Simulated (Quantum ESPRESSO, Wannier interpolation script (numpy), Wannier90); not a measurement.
# Ni: Hall response at cheaper and tighter settings, part 3 of 3

Cheaper and tighter settings are run for Ni. Which results move, and what do they cost?

Quantum ESPRESSO and Wannier90; PBE, plane waves, spinors with spin–orbit coupling; Wannier interpolation.

So far. Step 10 (The state with spin–orbit coupling, Quantum ESPRESSO): Against the run before, the free energy moves by -38 meV an atom.

### Step 12. Sums over the zone

Level of this step: Wannier interpolation of PBE plane-wave DFT on spinors with spin-orbit coupling, PseudoDojo norm-conserving fully relativistic potentials; rigid bands, intrinsic parts; majority spin along the axis (Wannier interpolation script (numpy)).

The same sums are made on Wannier90's model.

The input, berry.in:

```
seed = w
model = wannier90
reduce_mesh = true
fermi_energy = 18.49382
temperature = 300
threads = 4
electrons = 10
moments = 0.000 0.000 0.674
meshes = 48 48 48  104 104 104  152 152 152
outer_window = 9.16 59.89
frozen_window = 9.16 22.49
broadening = 0.05
plane = -0.0 -0.5 -0.5  0 1 0  0 0 1
plane_points = 61
node_window = 0.2
node_mesh = 14
```

Launch:

```bash
python berry.py berry.in
```

Output:

```text
Wannier interpolation of Berry-phase quantities

 bands 38, functions 18, k-points 512 (8 8 8), neighbours 8
 states in the outer window: 22 to 36; frozen: 10 to 12
 subspace: Omega_I = 10.6678 A^2 [...]; least singular value of the projections 2.37e-01; [...]; share on the trial orbitals 0.9725
 total spread 20.2992 A^2
   n      centre (A)                     spread (A^2)
   1    0.0000    0.0000    0.0000     1.8454
   2    0.0000    0.0000    0.0000     1.8496
   3    0.0000    0.0000    0.0000     1.9300
   4    0.0000    0.0000    0.0000     1.9480
   5    0.0000    0.0000    0.0000     1.9328
   6    0.0000    0.0000    0.0000     1.9454
[...]
sums are averaged over 16 operations of the point group (8 with time reversal)
 Fermi level of the model for 10 electrons at 300 K: 18.4950 eV (+1 meV from the typed one)
 model ready after 10 s

 anomalous Hall conductivity at the Fermi level (S/cm)
   mesh            T = 0: yz          zx          xy    |  T: yz          zx          xy       seconds   points summed
   48   48   48          0.0         0.0      2335.5  |         0.0         0.0      2114.9      13.9    110592
  104  104  104          0.0         0.0      2219.5  |         0.0         0.0      2320.5      12.4    100352
  152  152  152          0.0         0.0      2371.6  |         0.0         0.0      2187.0      35.1    281600
 mesh 48 48 48: spin Hall z:xy x:yz y:zx    1270.9    2213.3    2013.5; orbital     993.9    1140.9    1148.7; Nernst   0.000   0.000  -0.415
 mesh 104 104 104: spin Hall z:xy x:yz y:zx    1311.0    2235.7    2026.7; orbital    1000.6    1150.7    1147.2; Nernst   0.000   0.000   0.953
 mesh 152 152 152: spin Hall z:xy x:yz y:zx    1290.7    2238.1    2034.6; orbital    1007.1    1148.5    1144.0; Nernst   0.000   0.000   0.449
 largest part removed by the averaging on the shifted mesh 48 48 48 (noise of model and mesh): ahc 86, shc 70, ohc 90

 at the Fermi level, T = 300 K: states below 10.000, density of states 1.704 /eV a cell
 anomalous Nernst conductivity yz zx xy (A/(m K)):     0.000     0.000     0.449
 plasma energies xx yy zz (eV):    6.654    6.654    6.635
 spin moment of the model (muB):    0.000    0.000    0.643
 orbital moment about the atoms (muB):   0.0000   0.0000   0.0557
 spin Hall conductivity ((hbar/e) S/cm); rows current, columns field
   x         0.0        0.0        0.0
             0.0        0.0     2238.1
             0.0    -2034.6        0.0
   y         0.0        0.0    -2238.1
             0.0        0.0        0.0
          2034.6        0.0        0.0
   z         0.0     1290.7        0.0
         -1290.7        0.0        0.0
             0.0        0.0        0.0
 orbital (atom-centred) Hall conductivity ((hbar/e) S/cm); rows current, columns field
   x         0.0        0.0        0.0
             0.0        0.0     1148.5
             0.0    -1144.0        0.0
   y         0.0        0.0    -1148.5
             0.0        0.0        0.0
          1144.0        0.0        0.0
   z         0.0     1007.1        0.0
         -1007.1        0.0        0.0
             0.0        0.0        0.0
[...]
curvature map on 61 x 61 points: largest |Omega| x y z (A^2)      592.1      512.5     1649.1

 touching points of neighbouring bands within 0.2 eV: 34 found (8 s; the search isn't exhaustive)
    k (fractional)              lower band  E-EF (eV)  Chern number
   0.4680   0.4643  -0.0677        8       0.028 line or unresolved
   0.1062   0.1062  -0.2639       11      -0.019 line or unresolved
  -0.1062  -0.1062   0.2639       11      -0.019 line or unresolved
   0.4659   0.4663  -0.0678        8       0.028 line or unresolved
   0.3701   0.3701   0.2639       11      -0.019 line or unresolved
   0.3585   0.3585   0.0000       11      -0.059       +1
  -0.3450   0.0181  -0.3268       10      -0.187 line or unresolved
   0.0181  -0.3450  -0.3268       10      -0.187 line or unresolved
  -0.3585  -0.3585   0.0000       11      -0.059       -1
  -0.3701  -0.3701  -0.2639       11      -0.019 line or unresolved
   0.3473   0.0200   0.3673       10      -0.172 line or unresolved
   0.0200   0.3473   0.3673       10      -0.172 line or unresolved
  -0.3701  -0.1062   0.0000       11      -0.019 line or unresolved
  -0.1062  -0.3701   0.0000       11      -0.019 line or unresolved
   0.4597  -0.4747  -0.0150        8       0.029 line or unresolved
  -0.4747   0.4597  -0.0150        8       0.029 line or unresolved
   0.3790   0.3790   0.0000       10      -0.023       -1
  -0.3991  -0.0320  -0.3892        9      -0.098       -1
  -0.0320  -0.3991  -0.3892        9      -0.098       -1
   0.4513  -0.0487   0.5000        8       0.013       -1
  -0.0487   0.4513   0.5000        8       0.013       -1
   0.3701   0.1062   0.0000       11      -0.019 line or unresolved
   0.1062   0.3701   0.0000       11      -0.019 line or unresolved
  -0.3922  -0.3922  -0.0132        9      -0.025       -1
  -0.4513   0.0487  -0.5000        8       0.013       +1
   0.0487  -0.4513  -0.5000        8       0.013       +1
  -0.3790  -0.3790   0.0000       10      -0.023       +1
   0.4724  -0.4610   0.0114        8       0.029 line or unresolved
  -0.4610   0.4724   0.0114        8       0.029 line or unresolved
   0.3595  -0.0533   0.3062        9      -0.154 line or unresolved
  -0.0533   0.3595   0.3062        9      -0.154 line or unresolved
  -0.4752  -0.4594   0.0654        8       0.029 line or unresolved
  -0.0004  -0.3872  -0.3876        8      -0.051 line or unresolved
  -0.3872  -0.0004  -0.3876        8      -0.051 line or unresolved

 done after 82 s
```

Run time: 82 s. Hardware: 4 threads of Arm Neoverse V2, shared host; peak memory 0.5 GiB.

The model follows the run's bands within 1.5 eV of the Fermi energy to 7.9 meV r.m.s. and 58 meV at worst, inside the 50 and 400 meV that were set as limits.

On the meshes from coarse to fine the Hall conductivity along the spin axis at 300 K reads 2115, 2320 and 2187 S/cm. The last step changes it by about 6 %.

On the meshes from coarse to fine the spin Hall component z:xy at 300 K reads 1271, 1311 and 1291 (hbar/e) S/cm. The last step changes it by about 2 %, so at the Fermi energy the sum has settled for this model.

### Step 13. Side by side

| run | Hall conductivity along the spin axis (S/cm) | spin Hall conductivity ((hbar/e) S/cm) | miss along the path near the Fermi energy, r.m.s. (eV) |
| --- | --- | --- | --- |
| 1006.8 eV, SCF 8×8×8, Wannier 5×5×5 | 2158 | 1246 | 0.0318 |
| 1129.3 eV, SCF 10×10×10, Wannier 7×7×7 | 2234 | 1274 | 0.0176 |
| 1333.4 eV, SCF 13×13×13, Wannier 8×8×8 | 2187 | 1291 | 0.0079 |

The runs together. Table of anomalous Hall conductivity by shift of the Fermi energy, zero at the neutral filling:

```csv
shift of the Fermi energy (eV),"1006.8 eV, SCF 8×8×8, Wannier 5×5×5 (S/cm)","1129.3 eV, SCF 10×10×10, Wannier 7×7×7 (S/cm)","1333.4 eV, SCF 13×13×13, Wannier 8×8×8 (S/cm)"
-1.50,-1445,-1424,-1195
-1.40,-910,-724,-836
-1.30,-527,-561,-259
-1.20,-732,-747,-473
-1.10,-1285,-1170,-862
-1.00,-1693,-1734,-1164
-0.90,-2106,-2369,-1585
-0.80,-3027,-2651,-2588
-0.65,-2184,-1575,-2852
-0.55,-820,-615,-1413
-0.45,-490,-327,-522
-0.35,-282,-81.3,-192
-0.25,-23.8,266,153
-0.15,441,929,757
-0.05,1558,2123,1948
0.00,2158,2234,2187
0.05,2172,1911,1911
0.15,1536,1362,1415
0.25,1194,1039,1034
0.35,708,632,609
0.45,371,340,326
0.55,255,241,231
0.65,196,188,179
0.80,141,138,129
0.90,117,116,107
1.00,98.5,98,90.4
1.10,84.4,84.2,77.3
1.20,73.1,73.1,66.8
1.30,64,64,57.9
1.40,56.6,56.5,50.7
1.50,50.4,50.4,45
```

### Step 14. Results

```
Hall conductivity along the spin axis, 1006.8 eV, SCF 8×8×8, Wannier 5×5×5    : 2158 S/cm
Hall conductivity along the spin axis, 1129.3 eV, SCF 10×10×10, Wannier 7×7×7 : 2234 S/cm
Hall conductivity along the spin axis, 1333.4 eV, SCF 13×13×13, Wannier 8×8×8 : 2187 S/cm
```

What this shows: From the first to the last of the runs compared the Hall conductivity along the spin axis goes from 2158 to 2187 S/cm; the last two runs differ by about 47, less than the last mesh step of their own sums (133), so at the Fermi energy no effect of these settings is shown. The spin Hall value goes 1246 → 1274 → 1291. The net moment goes 0.70 → 0.72 → 0.63 μB, and the miss along the path 32 → 18 → 7.9 meV. Only the intrinsic part is computed; wherever there are carriers, scattering adds side-jump and skew parts of either sign. The typed magnetic state was kept.

Computed beside measured (counted along the magnetisation):

```
                                   run  computed (S/cm)  measured  ratio
   1006.8 eV, SCF 8×8×8, Wannier 5×5×5            -2158      -646   3.34
1129.3 eV, SCF 10×10×10, Wannier 7×7×7            -2234      -646   3.46
1333.4 eV, SCF 13×13×13, Wannier 8×8×8            -2187      -646   3.39
```

How well it matches: The last run gives 3.39 of the measured value, a clear miss. The cited paper computes -2203 S/cm itself, close to the value here, so the miss is not peculiar to this run. The direction of the moments in the measurement isn't matched here. Measured values hold side-jump and skew-scattering parts, disorder and temperature, and differ between samples; the intrinsic part is sensitive to where the functional puts states near the Fermi energy.

[Logs and program files are shortened in this print: banners, set-up blocks, solver, clock and traceback lines can be left out without a mark of their own.]

[Logs are printed without paths, hosts, clocks, repeated set-up lines and the standing remarks that a program may print on its own settings, such as how far it seeks lower states.]

[Hosts, paths, dates, database ids (printed as entryN), source tags and the programs' standing remarks are cut or masked in the printed files.]

[Where a cell is said to come from a database of computed structures, the database is the Materials Project.]

[Lattice constants of own cells that a recipe calls measured were typed without a cited source.]

[This study's Quantum ESPRESSO runs used version 7.5.]
